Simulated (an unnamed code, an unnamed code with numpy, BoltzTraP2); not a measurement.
**WN2: deformation potentials from strained cells**

Aim: how do the band edges of WN2 move and split under small strains? The cell was relaxed beforehand at this level; its volume lies 3.5 % under that of the starting entry.

Program: the unnamed code. Level of theory: DFT LDA, scalar-relativistic, plane waves, PAW. Results are calculated unless marked as measured.

This is a report of a sequence of runs, with most program output left out.

### Step 1. The starting structure

The structure is hexagonal, space group P-6m2 (No. 187). Conventional cell: a = 2.878 Å, b = 2.878 Å, c = 3.867 Å, α = 90.00°, β = 90.00°, γ = 120.00°. Nearest to W lie 6 N at 2.07 Å. Nearest to N lie 1 N at 1.40 Å and 3 W at 2.07 Å. Farther neighbours and most contacts between anions are not listed.

### Step 2. Tight relaxation

The runs that follow take small differences, which need a base closer to rest than an ordinary relaxation gives.

input.yaml

```yaml
crystal:
  lattice:
    - [2.8778185699, 0.0, 0.0]
    - [-1.438909285, 2.492263989, 0.0]
    - [0.0, 0.0, 3.8672993846]
  atoms:
    - { symbol: W, position: [0.6666666667, 0.3333333333, 0.5] }
    - { symbol: "N", position: [0.0, 0.0, 0.8195014439] }
    - { symbol: "N", position: [0.0, 0.0, 0.1804985561] }
kpoints:
  mp_grid: { grid: [12, 12, 8] }
hamiltonian:
  xc: lda
scf:
  occupations: { method: fixed }
output:
  forces: true
  stress: true
  eigenvalues: true
relax:
  adjacent_minimum: "off"
  f_tol: 0.001
  max_steps: 60
  cell: { stress_tol: 0.01 }
```

Launch:

```console
$ dft run input.yaml --threads 2 --pin off --max-ram 5120MiB --backend cpu --events-out ev --progress --plain --runs-dir out
```

Wall time 16 s (2 threads of Arm Neoverse V2, shared host); peak memory 0.34 GiB; 32 s of CPU time.

Little changed from the start: no atom moved by 0.005 Å and no cell edge by 0.1 %.

This step gave:

| Quantity | Value |
| --- | --- |
| free energy | -10879.1957 eV |
| pressure | 6.42e-4 GPa |
| energy per atom | -3626.3986 eV |
| volume per atom | 9.246 Å³ |
| VBM k | 0.3333, 0.3333, -0.5 |
| CBM k | 0.25, 0.25, -0.5 |
| gap on the ground-state mesh | 1.259 eV |
| direct gap on the ground-state mesh | 1.750 eV |

### Step 3. Effective masses

Central differences along 13 directions give the curvature at each extremum. Two step lengths are used, which the caption names.

input.yaml

```yaml
crystal:
  lattice:
    - [2.8778287656, 0.0, 0.0]
    - [-1.4389143828, 2.4922728187, 0.0]
    - [0.0, 0.0, 3.8672404181]
  atoms:
    - { symbol: W, position: [0.6666666667, 0.3333333333, 0.5] }
    - { symbol: "N", position: [0.0, 0.0, 0.8195116469] }
    - { symbol: "N", position: [0.0, 0.0, 0.1804883531] }
kpoints:
  mp_grid: { grid: [12, 12, 8] }
hamiltonian:
  xc: lda
scf:
  occupations: { method: gaussian, width: 0.01 }
  n_extra_bands: 9
output:
  eigenvalues: true
  eigenstates:
    kpoints:
      - [0.267878303, 0.267878303, -0.5]
      - [0.271542468, 0.26604622, -0.5]
      - [0.267878303, 0.271051563, -0.5]
      - [0.267878303, 0.267878303, -0.495076077]
      - [0.270469259, 0.268826659, -0.5]
      - [0.270469259, 0.264338991, -0.5]
      - [0.270469259, 0.266582825, -0.49651826]
      - [0.270469259, 0.266582825, -0.50348174]
      [... 204 more points cut here ...]
checkpoint:
  read: start.run
  write: ck
  compress: false
  write_wavefunctions: false
  write_every: 100000
```

Elapsed: 6.3 s, on 2 threads; peak memory 0.33 GiB; 12 s of CPU time.

Numbers from this step:

```
gap                             : 1.225 eV
least direct gap at the extrema : 1.765 eV
```

Principal masses from central differences at 0.008 and 0.03 1/Å; none where several bands meet, where no mass tensor could be fitted or where the gap at the point is too small for a parabola. Band extrema:

```csv
band,point,k1,k2,k3,valleys in the zone,degeneracy,E - E_VBM (eV),direct gap there (eV),m1 (m_e),m2 (m_e),m3 (m_e),DOS mass of one valley (m_e),conductivity mass (m_e),non-parabolicity (1/eV)
conduction,"(0.27,0.27,-0.5)",0.2679,0.2679,-0.5,6,1,1.225,1.813,0.285,0.677,2,0.728,0.547,-
conduction,Γ,0,0,0,1,2,1.261,2.613,-,-,-,-,-,-
conduction,K,0.3333,0.3333,0,2,1,1.315,2.093,0.323,0.323,1.6,0.551,0.44,-
valence,H,0.3333,0.3333,-0.5,2,1,0,1.765,0.321,0.489,0.489,0.425,0.416,-
```

The refined gap is 1.225 eV, 34 meV under the value on the ground-state mesh, which misses an extremum. Spin–orbit coupling is left out, and with these heavy atoms it can move the edges and change the masses.

### Step 4. Strained cell: uniform, +0.5 %

Uniform scaling of the cell gives the volume potentials and the stiffness against it.

The cell differs from the one that the last finished run ended in (a 2.878 → 2.892 Å, b 2.878 → 2.892 Å, c 3.867 → 3.887 Å).

input.yaml

```yaml
crystal:
  lattice:
    - [2.8922179094, 0.0, 0.0]
    - [-1.4461089547, 2.5047341828, 0.0]
    - [0.0, 0.0, 3.8865766202]
  atoms:
    - { symbol: W, position: [0.6666666667, 0.3333333333, 0.5] }
    - { symbol: "N", position: [0.0, 0.0, 0.8195116469] }
    - { symbol: "N", position: [0.0, 0.0, 0.1804883531] }
kpoints:
  mp_grid: { grid: [9, 9, 6] }
hamiltonian:
  xc: lda
scf:
  occupations: { method: gaussian, width: 0.01 }
  n_extra_bands: 7
output:
  forces: true
  stress: true
  eigenvalues: true
  eigenstates:
    kpoints:
      - [0.464243394, 0.267878303, 0.5]
      - [-0.267878303, -0.267878303, 0.5]
      - [-0.267878303, -0.464243394, 0.5]
      - [0.0, 0.0, 0.0]
      - [0.333333333, 0.333333333, 0.0]
      - [0.333333333, 0.333333333, 0.5]
  write_potential: true
  volumetric_format: npy
relax:
  adjacent_minimum: "off"
  f_tol: 0.002
  max_steps: 30
```

Elapsed: 3.9 s, on 2 threads; peak memory 0.3 GiB.

Hardly anything moved in the relaxation; the energy changed by under 0.2 meV an atom.

From the run's Fermi level; bands 1 to 12 are filled. Levels at the listed points:

```csv
k1,k2,k3,band 10 (eV),band 11 (eV),band 12 (eV),band 13 (eV),band 14 (eV),band 15 (eV)
0.4642,0.2679,0.5,-5.63,-3.159,-1.208,0.5445,2.808,3.648
-0.2679,-0.2679,0.5,-5.63,-3.159,-1.208,0.5445,2.808,3.648
-0.2679,-0.4642,0.5,-5.63,-3.159,-1.208,0.5445,2.808,3.648
0,0,0,-2.771,-2.771,-1.936,0.6321,0.6321,2.964
0.3333,0.3333,0,-6.776,-2.108,-1.416,0.669,4.206,4.221
0.3333,0.3333,0.5,-4.481,-4.351,-0.6321,1.058,1.242,3.677
```

The pressure is -5.91 GPa.

### Step 5. Strained cell: uniform, -0.5 %

The same strain reversed: the difference of the two runs gives the linear term.

The cell differs from the one that the last finished run ended in (a 2.892 → 2.863 Å, b 2.892 → 2.863 Å, c 3.887 → 3.848 Å).

Edit input.yaml of step 4 so:

```diff
@@ -2,5 +2,5 @@
   lattice:
-    - [2.8922179094, 0.0, 0.0]
-    - [-1.4461089547, 2.5047341828, 0.0]
-    - [0.0, 0.0, 3.8865766202]
+    - [2.8634396218, 0.0, 0.0]
+    - [-1.4317198109, 2.4798114546, 0.0]
+    - [0.0, 0.0, 3.847904216]
   atoms:
```

Wall time 3.7 s (2 threads); peak memory 0.3 GiB.

Hardly anything moved in the relaxation; the energy changed by under 0.2 meV an atom.

From the run's Fermi level; bands 1 to 12 are filled. Levels at the listed points:

```csv
k1,k2,k3,band 10 (eV),band 11 (eV),band 12 (eV),band 13 (eV),band 14 (eV),band 15 (eV)
0.4642,0.2679,0.5,-5.75,-3.203,-1.232,0.6437,2.979,3.755
-0.2679,-0.2679,0.5,-5.75,-3.203,-1.232,0.6437,2.979,3.755
-0.2679,-0.4642,0.5,-5.75,-3.203,-1.232,0.6437,2.979,3.755
0,0,0,-2.839,-2.839,-2.029,0.6294,0.6294,3.032
0.3333,0.3333,0,-6.996,-2.183,-1.402,0.6988,4.419,4.516
0.3333,0.3333,0.5,-4.556,-4.435,-0.6294,1.211,1.309,3.779
```

The pressure is 6.35 GPa.

### Step 6. Strained cell: along x, +0.5 %

A stretch along x gives the potentials and stresses for that axis.

The cell differs from the one that the last finished run ended in (a 2.863 → 2.892 Å, b 2.863 → 2.881 Å, c 3.848 → 3.867 Å).

Edit input.yaml of step 5 so:

```diff
@@ -2,5 +2,5 @@
   lattice:
-    - [2.8634396218, 0.0, 0.0]
-    - [-1.4317198109, 2.4798114546, 0.0]
-    - [0.0, 0.0, 3.847904216]
+    - [2.8922179094, 0.0, 0.0]
+    - [-1.4461089547, 2.4922728187, 0.0]
+    - [0.0, 0.0, 3.8672404181]
   atoms:
```

Run time: 7.4 s. Hardware: 2 threads; peak memory 0.35 GiB; 14 s of CPU time.

Hardly anything moved in the relaxation; the energy changed by under 0.2 meV an atom.

From the run's Fermi level; bands 1 to 12 are filled. Levels at the listed points:

```csv
k1,k2,k3,band 10 (eV),band 11 (eV),band 12 (eV),band 13 (eV),band 14 (eV),band 15 (eV)
0.4642,0.2679,0.5,-5.644,-3.164,-1.195,0.6118,2.834,3.715
-0.2679,-0.2679,0.5,-5.656,-3.147,-1.2,0.6061,2.888,3.715
-0.2679,-0.4642,0.5,-5.656,-3.147,-1.2,0.6061,2.888,3.715
0,0,0,-2.8,-2.776,-1.941,0.6201,0.6943,2.982
0.3333,0.3333,0,-6.828,-2.119,-1.388,0.6697,4.311,4.333
0.3333,0.3333,0.5,-4.485,-4.36,-0.6202,1.152,1.265,3.748
```

### Step 7. Strained cell: along x, -0.5 %

The cell differs from the one that the last finished run ended in (a 2.892 → 2.863 Å, b 2.881 → 2.874 Å, γ 120.1 → 119.9°).

Edit input.yaml of step 6 so:

```diff
@@ -2,4 +2,4 @@
   lattice:
-    - [2.8922179094, 0.0, 0.0]
-    - [-1.4461089547, 2.4922728187, 0.0]
+    - [2.8634396218, 0.0, 0.0]
+    - [-1.4317198109, 2.4922728187, 0.0]
     - [0.0, 0.0, 3.8672404181]
```

Wall time 7.2 s (2 threads); peak memory 0.34 GiB.

Hardly anything moved in the relaxation; the energy changed by under 0.2 meV an atom.

From the run's Fermi level; bands 1 to 12 are filled. Levels at the listed points:

```csv
k1,k2,k3,band 10 (eV),band 11 (eV),band 12 (eV),band 13 (eV),band 14 (eV),band 15 (eV)
0.4642,0.2679,0.5,-5.698,-3.159,-1.206,0.6127,2.993,3.724
-0.2679,-0.2679,0.5,-5.685,-3.177,-1.2,0.6205,2.935,3.723
-0.2679,-0.4642,0.5,-5.685,-3.177,-1.2,0.6205,2.935,3.723
0,0,0,-2.796,-2.77,-1.986,0.604,0.6801,3.053
0.3333,0.3333,0,-6.904,-2.133,-1.393,0.737,4.364,4.423
0.3333,0.3333,0.5,-4.514,-4.387,-0.6041,1.155,1.324,3.744
```

### Step 8. Strained cell: along z, +0.5 %

A stretch along z gives the potentials and stresses for that axis.

The cell differs from the one that the last finished run ended in (a 2.863 → 2.878 Å, c 3.867 → 3.887 Å; other edges change by under 0.2 %).

Edit input.yaml of step 7 so:

```diff
@@ -2,5 +2,5 @@
   lattice:
-    - [2.8634396218, 0.0, 0.0]
-    - [-1.4317198109, 2.4922728187, 0.0]
-    - [0.0, 0.0, 3.8672404181]
+    - [2.8778287656, 0.0, 0.0]
+    - [-1.4389143828, 2.4922728187, 0.0]
+    - [0.0, 0.0, 3.8865766202]
   atoms:
```

The job ended after 4 s (2 threads; peak memory 0.3 GiB; 7.6 s of CPU time).

From the run's Fermi level; bands 1 to 12 are filled. Levels at the listed points:

```csv
k1,k2,k3,band 10 (eV),band 11 (eV),band 12 (eV),band 13 (eV),band 14 (eV),band 15 (eV)
0.4642,0.2679,0.5,-5.667,-3.177,-1.211,0.5534,2.892,3.656
-0.2679,-0.2679,0.5,-5.667,-3.177,-1.211,0.5534,2.892,3.656
-0.2679,-0.4642,0.5,-5.667,-3.177,-1.211,0.5534,2.892,3.656
0,0,0,-2.766,-2.766,-1.981,0.6169,0.6169,3.035
0.3333,0.3333,0,-6.852,-2.122,-1.421,0.7353,4.272,4.293
0.3333,0.3333,0.5,-4.51,-4.378,-0.6169,1.061,1.3,3.674
```

### Step 9. Strained cell: along z, -0.5 %

The cell differs from the one that the last finished run ended in (c 3.887 → 3.848 Å).

Edit input.yaml of step 8 so:

```diff
@@ -4,3 +4,3 @@
     - [-1.4389143828, 2.4922728187, 0.0]
-    - [0.0, 0.0, 3.8865766202]
+    - [0.0, 0.0, 3.847904216]
   atoms:
```

Elapsed: 4.6 s, on 2 threads; peak memory 0.3 GiB.

From the run's Fermi level; bands 1 to 12 are filled. Levels at the listed points:

```csv
k1,k2,k3,band 10 (eV),band 11 (eV),band 12 (eV),band 13 (eV),band 14 (eV),band 15 (eV)
0.4642,0.2679,0.5,-5.705,-3.177,-1.22,0.6406,2.902,3.753
-0.2679,-0.2679,0.5,-5.705,-3.177,-1.22,0.6406,2.902,3.753
-0.2679,-0.4642,0.5,-5.705,-3.177,-1.22,0.6406,2.902,3.753
0,0,0,-2.836,-2.836,-1.977,0.6523,0.6523,2.969
0.3333,0.3333,0,-6.911,-2.162,-1.39,0.6384,4.373,4.431
0.3333,0.3333,0.5,-4.519,-4.401,-0.6384,1.215,1.258,3.79
```

### Step 10. Deformation potentials

Levels of different cells share no zero. Differences between bands need none; single edges are taken against the potential at the nuclei and a deep semicore band.

This step: DFT LDA, scalar-relativistic, plane waves, PAW (unnamed code with numpy post-processing).

This step gave:

```yaml
modulus_for_uniform_scaling_voigt: 408.6 GPa
conduction_volume_potential: -2.12 eV, from the deepest semicore band
valence_volume_potential: 1.096 eV, from the deepest semicore band
longitudinal_constants: 642, 642, 1065 GPa, along x, y and z of the run's Cartesian frame, ions relaxed
effective_acoustic_potentials: 5.41, 2.32 eV, electrons and holes, as the scattering model takes them: the volume part, with a shear part where a uniaxial potential or b and d were obtained; below cubic symmetry the r.m.s. over the strain directions that were run, each counted once
bulk_modulus: 386.9 GPa
volume_deformation_potential_of_the_gap: -3.216 eV, dE_gap/dlnV
pressure_coefficient_of_the_gap: 4 meV/GPa
```

Central differences at +-0.005; hydro per unit volume strain; mean over a degenerate set; potential at the nuclei: smooth potential under a Gaussian of 0.2 Å, mean over atoms; neither reference gives absolute potentials. Deformation, by row:

```csv
strain,band,point,kx (Å⁻¹),ky (Å⁻¹),kz (Å⁻¹),"dE/d(strain), from the electrostatic potential at the nuclei (eV)",the same from the deepest semicore band (eV),lowest branch less the mean (eV),highest branch less the mean (eV)
hydro,conduction,"(0.27,0.27,-0.5)",-1.17,0,-0.812,-3.591,-2.12,-,-
hydro,conduction,Γ,0,0,0,-0.193,1.278,0,0
hydro,conduction,K,-1.456,0,0,-1.277,0.194,-,-
hydro,valence,H,-1.456,0,-0.812,-0.375,1.096,-,-
xx,conduction,"(0.27,0.27,-0.5)",-1.17,0,-0.812,0.342,1.511,-,-
xx,conduction,"(0.27,0.27,-0.5)",-0.585,-1.013,-0.812,-1,0.17,-,-
xx,conduction,Γ,0,0,0,1.95,3.12,-7.518,7.518
xx,conduction,K,-1.456,0,0,-6.294,-5.124,-,-
xx,valence,H,-1.456,0,-0.812,-1.176,-0.007,-,-
zz,conduction,"(0.27,0.27,-0.5)",-1.17,0,-0.812,-9.685,-7.601,-,-
zz,conduction,Γ,0,0,0,-4.5,-2.416,0,0
zz,conduction,K,-1.456,0,0,8.729,10.81,-,-
zz,valence,H,-1.456,0,-0.812,1.193,3.277,-,-
```

One per cent more volume, by uniform scaling, moves the gap of 1.23 eV by -32 meV.

### Step 11. What came out

```
modulus for uniform scaling (Voigt)     : 408.6 GPa
conduction volume potential             : -2.12 eV, from the deepest semicore band
valence volume potential                : 1.096 eV, from the deepest semicore band
longitudinal constants                  : 642, 642, 1065 GPa, along x, y and z of the run's Cartesian frame, ions relaxed
effective acoustic potentials           : 5.41, 2.32 eV, electrons and holes, as the scattering model takes them: the volume part, with a shear part where a uniaxial potential or b and d were obtained; below cubic symmetry the r.m.s. over the strain directions that were run, each counted once
bulk modulus                            : 386.9 GPa
volume deformation potential of the gap : -3.216 eV, dE_gap/dlnV
pressure coefficient of the gap         : 4 meV/GPa
```

**Reading.** The gap changes by -3.22 eV per unit of uniform volume strain, and by 4 meV per GPa of hydrostatic pressure. Uniform shrinking of the cell opens the gap. Pressure strains the axes unevenly, so the pressure coefficient follows from the strain along each axis and is not the volume potential over the bulk modulus. Differences between bands need no reference. Shifts of a single edge depend on the reference, and neither one used here is absolute. The order of the valleys is fragile: by their volume potentials in LDA the Γ valley drops below the k = (0.27, 0.27, -0.5) valley at a volume change of about -1.1 %. Spin–orbit coupling is left out, which can shift and split bands of the heavier elements. Below cubic symmetry pressure strains the axes unequally, so the pressure coefficient is built from the potentials along the axes and differs from −a/B.

[Launcher and loader lines and one remark on files are left out of these logs.]

[Logs are printed without paths, hosts, clocks, repeated set-up lines and the standing remarks that a program may print on its own settings, such as how far it seeks lower states.]

[Hosts, paths, dates, database ids (printed as entryN), source tags and the programs' standing remarks are cut or masked in the printed files.]
